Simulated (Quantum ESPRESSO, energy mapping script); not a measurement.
# Spin model of VS2 monolayer from collinear orders

How strongly do the moments of VS2 monolayer couple under PBE+U (3.2 eV), QE, GBRV? The plan is to run several orders and fit a Heisenberg model.

Calculated with Quantum ESPRESSO 7.5; PBE with U = 3.2 eV on V d, ortho-atomic projectors; plane waves, U on orthogonalised atomic orbitals unless named otherwise, collinear spin, no spin–orbit coupling.

## (1) The structure

The cell holds 3 atoms: 1 V and 2 S. Its edges and angles: a = 3.188 Å, b = 3.188 Å, c = 17.962 Å, α = 90.0°, β = 90.0°, γ = 120.0°. It derives from VS2. one layer cut from the bulk crystal, unrelaxed, 15 A of vacuum. Vacuum lies along c.

As a file:

```cif
data_structure
_symmetry_space_group_name_H-M 'P 1'
_symmetry_Int_Tables_number 1
_cell_length_a 3.1878
_cell_length_b 3.1878
_cell_length_c 17.9617
_cell_angle_alpha 90.000
_cell_angle_beta 90.000
_cell_angle_gamma 120.000
_cell_volume 158.08
loop_
_atom_site_label
_atom_site_type_symbol
_atom_site_fract_x
_atom_site_fract_y
_atom_site_fract_z
_atom_site_occupancy
V1 V 0.33333 0.66667 0.50000 1
S2 S 0.66667 0.33333 0.58244 1
S3 S 0.66667 0.33333 0.41756 1
```

The cell comes from a database of computed structures, and need not be the one that the compound takes in experiment.

A Hubbard U penalises fractional filling of the shell. It raises the cost of virtual hops to the neighbours, so couplings that rest on such hops usually weaken. These runs use Quantum ESPRESSO.

## (2) Probe run

One run in the crystal's own cell, under PBE with U = 2.56 eV on V d, ortho-atomic projectors, Quantum ESPRESSO with GBRV potentials, shows which elements keep a moment. Transition or f elements with 0.3 μB or more enter the spin model; moments induced on other atoms do not.

pw.in

```
&control
  calculation = 'scf'
  prefix = 'pw'
  outdir = './tmp/'
  pseudo_dir = './pseudo/'
  verbosity = 'low'
/
&system
  ibrav = 0
  nat = 3
  ntyp = 2
  ecutwfc = 45
  ecutrho = 360
  nbnd = 22
  occupations = 'smearing'
  smearing = 'fd'
  degauss = 0.00367493
  nspin = 2
  starting_magnetization(1) = 0.1538
/
&electrons
  conv_thr = 7.5e-09
  electron_maxstep = 120
  mixing_beta = 0.3
  mixing_mode = 'plain'
/
ATOMIC_SPECIES
  V 50.9415 V.upf
  S 32.0600 S.upf
CELL_PARAMETERS angstrom
  3.18781779 0.00000000 0.00000000
  -1.59390889 2.76073119 0.00000000
  0.00000000 0.00000000 17.96166500
ATOMIC_POSITIONS crystal
  V 0.33333300 0.66666700 0.50000000
  S 0.66666633 0.33333367 0.58244400
  S 0.66666633 0.33333367 0.41755600
K_POINTS automatic
  9 9 1 0 0 0
HUBBARD {ortho-atomic}
U V-3d 2.56
```

The run is started by

```sh
OMP_NUM_THREADS=1 mpirun -n 4 pw.x -nk 4 -in pw.in > pw.out
```

The program printed:

```text
Program PWSCF v.7.5 starts
[...]
unit-cell volume          =    1066.7455 (a.u.)^3
     number of atoms/cell      =            3
[...]
number of electrons       =        25.00
     number of Kohn-Sham states=           22
     kinetic-energy cutoff     =      45.0000  Ry
     charge density cutoff     =     360.0000  Ry
     scf convergence threshold =      7.5E-09
[...]
Exchange-correlation=  SLA  PW   PBX  PBC
[...]
Hubbard projectors: ortho-atomic
     Hubbard parameters of DFT+U (Dudarev formulation) in eV:
[...]
atomic species   magnetization
[...]
12 Sym. Ops. (no inversion) found
[...]
number of k points=    12  Fermi-Dirac smearing, width (Ry)=  0.0037
[...]
Number of occupied Hubbard levels =    3.0000
     Atomic wfc used for Hubbard projectors are orthogonalized
[...]
iteration #  1     ecut=    45.00 Ry     beta= 0.30
[...]
Number of occupied Hubbard levels =    3.4170
[...]
total energy              =    -193.22297866 Ry
     estimated scf accuracy    <       0.18819593 Ry
     total magnetization       =     1.00 Bohr mag/cell
     absolute magnetization    =     2.02 Bohr mag/cell
     iteration #  2     ecut=    45.00 Ry     beta= 0.30
[...]
total energy              =    -193.23089692 Ry
     estimated scf accuracy    <       0.19666300 Ry
     total magnetization       =     1.01 Bohr mag/cell
     absolute magnetization    =     2.05 Bohr mag/cell
     iteration #  3     ecut=    45.00 Ry     beta= 0.30
[...]
total energy              =    -193.25768250 Ry
     estimated scf accuracy    <       0.03861461 Ry
     total magnetization       =     1.00 Bohr mag/cell
     absolute magnetization    =     1.83 Bohr mag/cell
[...]
total energy              =    -193.26455013 Ry
[...]
iteration # 14     ecut=    45.00 Ry     beta= 0.30
[...]
total energy              =    -193.26455014 Ry
     estimated scf accuracy    <       0.00000002 Ry
     total magnetization       =     1.00 Bohr mag/cell
     absolute magnetization    =     1.70 Bohr mag/cell
     iteration # 15     ecut=    45.00 Ry     beta= 0.30
[...]
Magnetic moment per site  (integrated on atomic sphere of radius R)
     atom   1 (R=0.306)  charge= 10.6981  magn=  1.0840
     atom   2 (R=0.306)  charge=  3.9965  magn= -0.1339
     atom   3 (R=0.306)  charge=  3.9965  magn= -0.1339
     End of self-consistent calculation
     =================== HUBBARD OCCUPATIONS ===================
     ------------------------ ATOM    1 ------------------------
     Tr[ns(  1)] (up, down, total) =   2.59400  1.20011  3.79411
     Atomic magnetic moment for atom   1 =   1.39388
     SPIN  1
     eigenvalues:
       0.482  0.482  0.511  0.511  0.607
     eigenvectors (columns):
       0.000 -0.000 -0.000 -0.000  1.000
      -0.144  0.990 -0.000 -0.000  0.000
[...]
occupation matrix ns (before diag.):
[...]
SPIN  2
     eigenvalues:
[...]
eigenvectors (columns):
[...]
occupation matrix ns (before diag.):
[...]
0.000 -0.000  0.000  0.183 -0.000
       0.000 -0.000  0.000 -0.000  0.183
     Number of occupied Hubbard levels =    3.7941
 ------ SPIN UP ------------
          k = 0.0000 0.0000 0.0000 (  5437 PWs)   bands (ev):
   -66.3047 -40.1518 -40.1518 -40.0106 -15.2240 -13.8210  -6.5545  -3.5653
    -3.5653  -2.5066  -2.3976  -2.3976  -1.4623   1.3143   1.3143   1.4212
     1.4213   4.1125   4.5589   5.0182   5.6278   6.7403
          k = 0.0000 0.1283 0.0000 (  5469 PWs)   bands (ev):
   -66.3030 -40.1680 -40.1556 -40.0076 -15.0560 -13.7107  -6.3786  -3.9222
[...]
1.4771   4.3784   4.7940   5.3549   6.1518   6.9658
          k = 0.0000 0.2566 0.0000 (  5487 PWs)   bands (ev):
[...]
1.7883   5.0451   5.4693   6.0209   6.8874   7.5750
[...]
------ SPIN DOWN ----------
[...]
k = 0.2222 0.5132 0.0000 (  5397 PWs)   bands (ev):
[...]
2.8165   5.3507   7.1327   7.9056   8.4634   9.0911
          k = 0.3333 0.5774 0.0000 (  5436 PWs)   bands (ev):
   -65.0400 -39.0074 -38.9879 -38.7805 -13.2495 -12.5963  -5.6333  -5.3828
    -5.3000  -4.3299  -4.1698  -2.4389   0.2922   1.7262   1.8051   2.3603
     2.8990   5.3002   6.4381   8.5291   9.2126   9.4653
     the Fermi energy is    -1.1940 ev
!    total energy              =    -193.26455018 Ry
     estimated scf accuracy    <          3.6E-09 Ry
     smearing contrib. (-TS)   =      -0.00000696 Ry
     internal energy E=F+TS    =    -193.26454321 Ry
     The total energy is F=E-TS. E is the sum of the following terms:
     one-electron contribution =    -926.35167137 Ry
     hartree contribution      =     463.40502906 Ry
     xc contribution           =     -36.54449569 Ry
     ewald contribution        =     306.03065306 Ry
     Hubbard energy            =       0.19594172 Ry
     total magnetization       =     1.00 Bohr mag/cell
     absolute magnetization    =     1.70 Bohr mag/cell
     convergence has been achieved in  15 iterations
=------------------------------------------------------------------------------=
   JOB DONE.
=------------------------------------------------------------------------------=
```

Wall time 26 s (4 MPI ranks of Arm Neoverse V2, shared host); peak memory 0.9 GiB; 1.7 min of CPU time.

Spin moment in the sphere by atom:

```csv
atom,spin moment in the sphere (μB)
V1,1.08
S2,-0.13
S3,-0.13
```

The run ends ferromagnetic; V carries the moments.

## (3) Order 1: parallel, cell A of 6 atoms

The parallel order is the zero of energy for this cell and mesh.

The potential files are GBRV's for PBE; pw.x takes the functional from them.

pw.in

```
&control
  calculation = 'scf'
  prefix = 'pw'
  outdir = './tmp/'
  pseudo_dir = './pseudo/'
  verbosity = 'low'
/
&system
  ibrav = 0
  nat = 6
  ntyp = 2
  ecutwfc = 45
  ecutrho = 360
  nbnd = 39
  occupations = 'smearing'
  smearing = 'fd'
  degauss = 0.00367493
  nspin = 2
  starting_magnetization(1) = 0.1538
/
&electrons
  conv_thr = 1.5e-08
  electron_maxstep = 120
  mixing_beta = 0.3
  mixing_mode = 'plain'
/
ATOMIC_SPECIES
  V 50.9415 V.upf
  S 32.0600 S.upf
CELL_PARAMETERS angstrom
  3.18781779 0.00000000 0.00000000
  -3.18781779 5.52146237 0.00000000
  0.00000000 0.00000000 17.96166500
ATOMIC_POSITIONS crystal
  V 0.33333300 0.33333350 0.50000000
  V 0.33333300 0.83333350 0.50000000
  S 0.66666633 0.16666683 0.58244400
  S 0.66666633 0.66666683 0.58244400
  S 0.66666633 0.16666683 0.41755600
  S 0.66666633 0.66666683 0.41755600
K_POINTS automatic
  10 5 1 0 0 0
HUBBARD {ortho-atomic}
U V-3d 3.2
```

The program printed:

```text
[banner, memory and clock lines left out]
Program PWSCF v.7.5 starts
[...]
unit-cell volume          =    2133.4909 (a.u.)^3
     number of atoms/cell      =            6
[...]
number of electrons       =        50.00
     number of Kohn-Sham states=           39
     kinetic-energy cutoff     =      45.0000  Ry
     charge density cutoff     =     360.0000  Ry
     scf convergence threshold =      1.5E-08
[...]
Exchange-correlation=  SLA  PW   PBX  PBC
[...]
Hubbard projectors: ortho-atomic
     Hubbard parameters of DFT+U (Dudarev formulation) in eV:
[...]
atomic species   magnetization
[...]
4 Sym. Ops. (no inversion) found
[...]
number of k points=    18  Fermi-Dirac smearing, width (Ry)=  0.0037
[...]
Number of occupied Hubbard levels =    6.0000
     Atomic wfc used for Hubbard projectors are orthogonalized
[...]
iteration #  1     ecut=    45.00 Ry     beta= 0.30
[...]
Number of occupied Hubbard levels =    6.7635
[...]
total energy              =    -386.34104024 Ry
     estimated scf accuracy    <       0.38760448 Ry
     total magnetization       =     2.00 Bohr mag/cell
     absolute magnetization    =     4.31 Bohr mag/cell
     iteration #  2     ecut=    45.00 Ry     beta= 0.30
[...]
total energy              =    -386.35870072 Ry
     estimated scf accuracy    <       0.46901375 Ry
     total magnetization       =     2.05 Bohr mag/cell
     absolute magnetization    =     4.44 Bohr mag/cell
     iteration #  3     ecut=    45.00 Ry     beta= 0.30
[...]
total energy              =    -386.41754705 Ry
     estimated scf accuracy    <       0.06584366 Ry
     total magnetization       =     2.00 Bohr mag/cell
     absolute magnetization    =     3.94 Bohr mag/cell
     iteration #  4     ecut=    45.00 Ry     beta= 0.30
[...]
total energy              =    -386.42938850 Ry
     estimated scf accuracy    <       0.00992677 Ry
     total magnetization       =     2.00 Bohr mag/cell
     absolute magnetization    =     4.06 Bohr mag/cell
     iteration #  5     ecut=    45.00 Ry     beta= 0.30
[...]
total energy              =    -386.43118772 Ry
     estimated scf accuracy    <       0.00176819 Ry
     total magnetization       =     2.00 Bohr mag/cell
     absolute magnetization    =     4.00 Bohr mag/cell
     iteration #  6     ecut=    45.00 Ry     beta= 0.30
[...]
total energy              =    -386.43140513 Ry
     estimated scf accuracy    <       0.00054193 Ry
     total magnetization       =     2.00 Bohr mag/cell
     absolute magnetization    =     3.96 Bohr mag/cell
     iteration #  7     ecut=    45.00 Ry     beta= 0.30
[...]
total energy              =    -386.43160587 Ry
     estimated scf accuracy    <       0.00048671 Ry
     total magnetization       =     2.00 Bohr mag/cell
     absolute magnetization    =     3.95 Bohr mag/cell
     iteration #  8     ecut=    45.00 Ry     beta= 0.30
[...]
total energy              =    -386.43177158 Ry
     estimated scf accuracy    <       0.00007771 Ry
     total magnetization       =     2.00 Bohr mag/cell
     absolute magnetization    =     3.90 Bohr mag/cell
     iteration #  9     ecut=    45.00 Ry     beta= 0.30
[...]
total energy              =    -386.43182845 Ry
     estimated scf accuracy    <       0.00006768 Ry
     total magnetization       =     2.00 Bohr mag/cell
     absolute magnetization    =     3.87 Bohr mag/cell
     iteration # 10     ecut=    45.00 Ry     beta= 0.30
[...]
total energy              =    -386.43188234 Ry
     estimated scf accuracy    <       0.00001674 Ry
     total magnetization       =     2.00 Bohr mag/cell
     absolute magnetization    =     3.81 Bohr mag/cell
[...]
total energy              =    -386.43193742 Ry
[...]
iteration # 15     ecut=    45.00 Ry     beta= 0.30
[...]
total energy              =    -386.43193829 Ry
     estimated scf accuracy    <       0.00000028 Ry
     total magnetization       =     2.00 Bohr mag/cell
     absolute magnetization    =     3.72 Bohr mag/cell
     iteration # 16     ecut=    45.00 Ry     beta= 0.30
[...]
total energy              =    -386.43193871 Ry
     estimated scf accuracy    <       0.00000007 Ry
     total magnetization       =     2.00 Bohr mag/cell
     absolute magnetization    =     3.72 Bohr mag/cell
     iteration # 17     ecut=    45.00 Ry     beta= 0.30
[...]
total energy              =    -386.43193874 Ry
     estimated scf accuracy    <       0.00000010 Ry
[...]
-0.000 -0.000  0.000 -0.000 -1.000
       0.000 -1.000 -0.000  0.000  0.000
      -1.000 -0.000 -0.000  0.000  0.000
       0.000  0.000 -0.000  1.000 -0.000
       0.000  0.000 -1.000 -0.000 -0.000
     occupation matrix ns (before diag.):
       0.636 -0.000 -0.000  0.000  0.000
      -0.000  0.491  0.000  0.000  0.000
      -0.000  0.000  0.491  0.000  0.000
       0.000  0.000  0.000  0.508 -0.000
[...]
SPIN  2
     eigenvalues:
[...]
eigenvectors (columns):
[...]
occupation matrix ns (before diag.):
[...]
------------------------ ATOM    2 ------------------------
     Tr[ns(  2)] (up, down, total) =   2.63557  1.14587  3.78144
     Atomic magnetic moment for atom   2 =   1.48970
     SPIN  1
     eigenvalues:
[...]
eigenvectors (columns):
[...]
occupation matrix ns (before diag.):
[...]
SPIN  2
     eigenvalues:
[...]
eigenvectors (columns):
[...]
occupation matrix ns (before diag.):
       0.078 -0.000 -0.000 -0.000  0.000
      -0.000  0.363  0.000  0.000  0.000
      -0.000  0.000  0.363  0.000  0.000
      -0.000  0.000  0.000  0.171 -0.000
       0.000  0.000  0.000 -0.000  0.171
     Number of occupied Hubbard levels =    7.5629
 ------ SPIN UP ------------
          k = 0.0000 0.0000 0.0000 ( 10863 PWs)   bands (ev):
   -66.3834 -66.3687 -40.3756 -40.2713 -40.2391 -40.2391 -40.0695 -40.0442
   -15.2155 -13.8015 -13.3891 -12.6294  -6.8797  -6.6098  -5.6787  -4.9632
    -3.7869  -3.6118  -3.6118  -2.5191  -2.4925  -2.4405  -2.4405  -2.2803
    -2.2769  -1.6184  -0.4212  -0.3085   1.3034   1.3035   1.4109   1.4109
     1.9071   2.1214   4.1168   4.4237   4.5682   5.0167   5.6183
          k = 0.0000 0.1155 0.0000 ( 10900 PWs)   bands (ev):
   -66.3820 -66.3701 -40.3628 -40.2682 -40.2523 -40.2422 -40.0671 -40.0466
   -15.0786 -13.7121 -13.6212 -12.7732  -6.5582  -6.4648  -5.3683  -5.0286
    -3.8984  -3.6870  -3.5096  -3.0364  -2.6129  -2.4701  -2.4488  -2.3946
    -2.0582  -1.6887  -0.2461  -0.2119   0.9758   1.0022   1.2026   1.4354
     1.6772   2.0796   4.3365   4.7590   4.9222   5.3044   6.0475
          k = 0.0000 0.2309 0.0000 ( 10926 PWs)   bands (ev):
   -66.3782 -66.3737 -40.3289 -40.2867 -40.2602 -40.2503 -40.0608 -40.0529
   -14.6939 -14.1484 -13.4612 -13.1079  -6.0921  -5.9342  -5.1802  -4.6051
[...]
1.7077   1.9438   4.8907   5.3110   5.5816   5.8721   6.4312
          k = 0.1000 0.0577 0.0000 ( 10886 PWs)   bands (ev):
[...]
1.6616   2.0389   4.3365   4.6555   4.7590   5.3044   6.0475
          k = 0.1000 0.1732 0.0000 ( 10909 PWs)   bands (ev):
[...]
1.6599   2.0493   4.7209   5.1303   5.5296   5.7153   6.6324
          k = 0.1000 0.2887 0.0000 ( 10906 PWs)   bands (ev):
[...]
1.9144   1.9145   5.4147   5.4151   5.8391   5.8396   6.3982
          k = 0.2000 0.1155 0.0000 ( 10876 PWs)   bands (ev):
[...]
1.7077   2.1067   4.8907   5.1843   5.3110   5.8720   6.7793
          k = 0.2000 0.2309 0.0000 ( 10902 PWs)   bands (ev):
[...]
1.9145   2.0631   5.4149   5.8394   5.9832   6.3986   6.5258
          k = 0.2000 0.0000 0.0000 ( 10881 PWs)   bands (ev):
[...]
1.6599   2.1127   4.7125   4.7209   5.1303   5.7153   6.7088
          k = 0.3000 0.1732 0.0000 ( 10868 PWs)   bands (ev):
[...]
1.9438   2.1067   5.1843   5.5816   6.1644   6.4309   6.7298
[...]
k = 0.3000-0.0577 0.0000 ( 10863 PWs)   bands (ev):
[...]
k =-0.5000-0.2887 0.0000 ( 10852 PWs)   bands (ev):
[...]
k =-0.5000-0.1732 0.0000 ( 10842 PWs)   bands (ev):
[...]
k =-0.5000-0.0577 0.0000 ( 10818 PWs)   bands (ev):
[...]
------ SPIN DOWN ----------
[...]
k = 0.3000 0.1732 0.0000 ( 10868 PWs)   bands (ev):
[...]
k = 0.3000 0.2887 0.0000 ( 10868 PWs)   bands (ev):
[...]
k = 0.3000-0.0577 0.0000 ( 10863 PWs)   bands (ev):
[...]
k = 0.4000 0.2309 0.0000 ( 10856 PWs)   bands (ev):
[...]
k = 0.4000 0.4619 0.0000 ( 10840 PWs)   bands (ev):
[...]
2.7245   2.8725   5.1375   5.8321   6.7413   6.7990   7.3437
          k = 0.4000 0.0000 0.0000 ( 10859 PWs)   bands (ev):
[...]
2.7731   2.9585   5.3500   6.1405   6.6007   6.6323   6.8976
          k =-0.5000-0.2887 0.0000 ( 10852 PWs)   bands (ev):
[...]
2.7436   2.7436   4.7523   4.7523   6.5079   6.8766   6.8766
          k =-0.5000-0.1732 0.0000 ( 10842 PWs)   bands (ev):
[...]
-0.0310  -0.0310   1.8691   1.8691   2.3600   2.3600   2.4293   2.4293
     2.7394   2.7394   5.0266   5.0266   7.2166   7.3375   7.3375
          k =-0.5000-0.0577 0.0000 ( 10818 PWs)   bands (ev):
   -65.0318 -65.0318 -39.0333 -39.0333 -38.9689 -38.9688 -38.7270 -38.7270
   -13.5603 -13.5603 -12.8089 -12.8089  -5.9811  -5.9811  -5.3501  -5.3501
    -4.5127  -4.5127  -3.8750  -3.8749  -3.7589  -3.7589  -2.2886  -2.2886
     0.1769   0.1769   1.9348   1.9348   2.0181   2.0181   2.3005   2.3005
     2.8606   2.8606   5.6238   5.6238   7.3050   7.3050   7.5119
     the Fermi energy is    -1.3222 ev
!    total energy              =    -386.43193881 Ry
     estimated scf accuracy    <          1.4E-09 Ry
     smearing contrib. (-TS)   =      -0.00001054 Ry
     internal energy E=F+TS    =    -386.43192827 Ry
     The total energy is F=E-TS. E is the sum of the following terms:
     one-electron contribution =   -1852.61289158 Ry
     hartree contribution      =     926.74306646 Ry
     xc contribution           =     -73.10531715 Ry
     ewald contribution        =     612.06130756 Ry
     Hubbard energy            =       0.48190644 Ry
     total magnetization       =     2.00 Bohr mag/cell
     absolute magnetization    =     3.72 Bohr mag/cell
     convergence has been achieved in  19 iterations
```

Run time: 2.5 min. Hardware: 4 MPI ranks; peak memory 1.9 GiB; 10 min of CPU time.

Spin moment in the sphere by atom:

```csv
atom,spin moment in the sphere (μB)
V1,1.16
V2,1.16
S3,-0.16
S4,-0.16
S5,-0.16
S6,-0.16
```

The run ends ferromagnetic.

(Continued in part 2 of 2.)

[Logs and program files are shortened in this print: banners, set-up blocks, solver, clock and traceback lines can be left out without a mark of their own.]

[Logs are printed without paths, hosts, clocks, repeated set-up lines and the standing remarks that a program may print on its own settings, such as how far it seeks lower states.]

[Hosts, paths, dates, database ids (printed as entryN), source tags and the programs' standing remarks are cut or masked in the printed files.]

[Where a cell is said to come from a database of computed structures, the database is the Materials Project.]
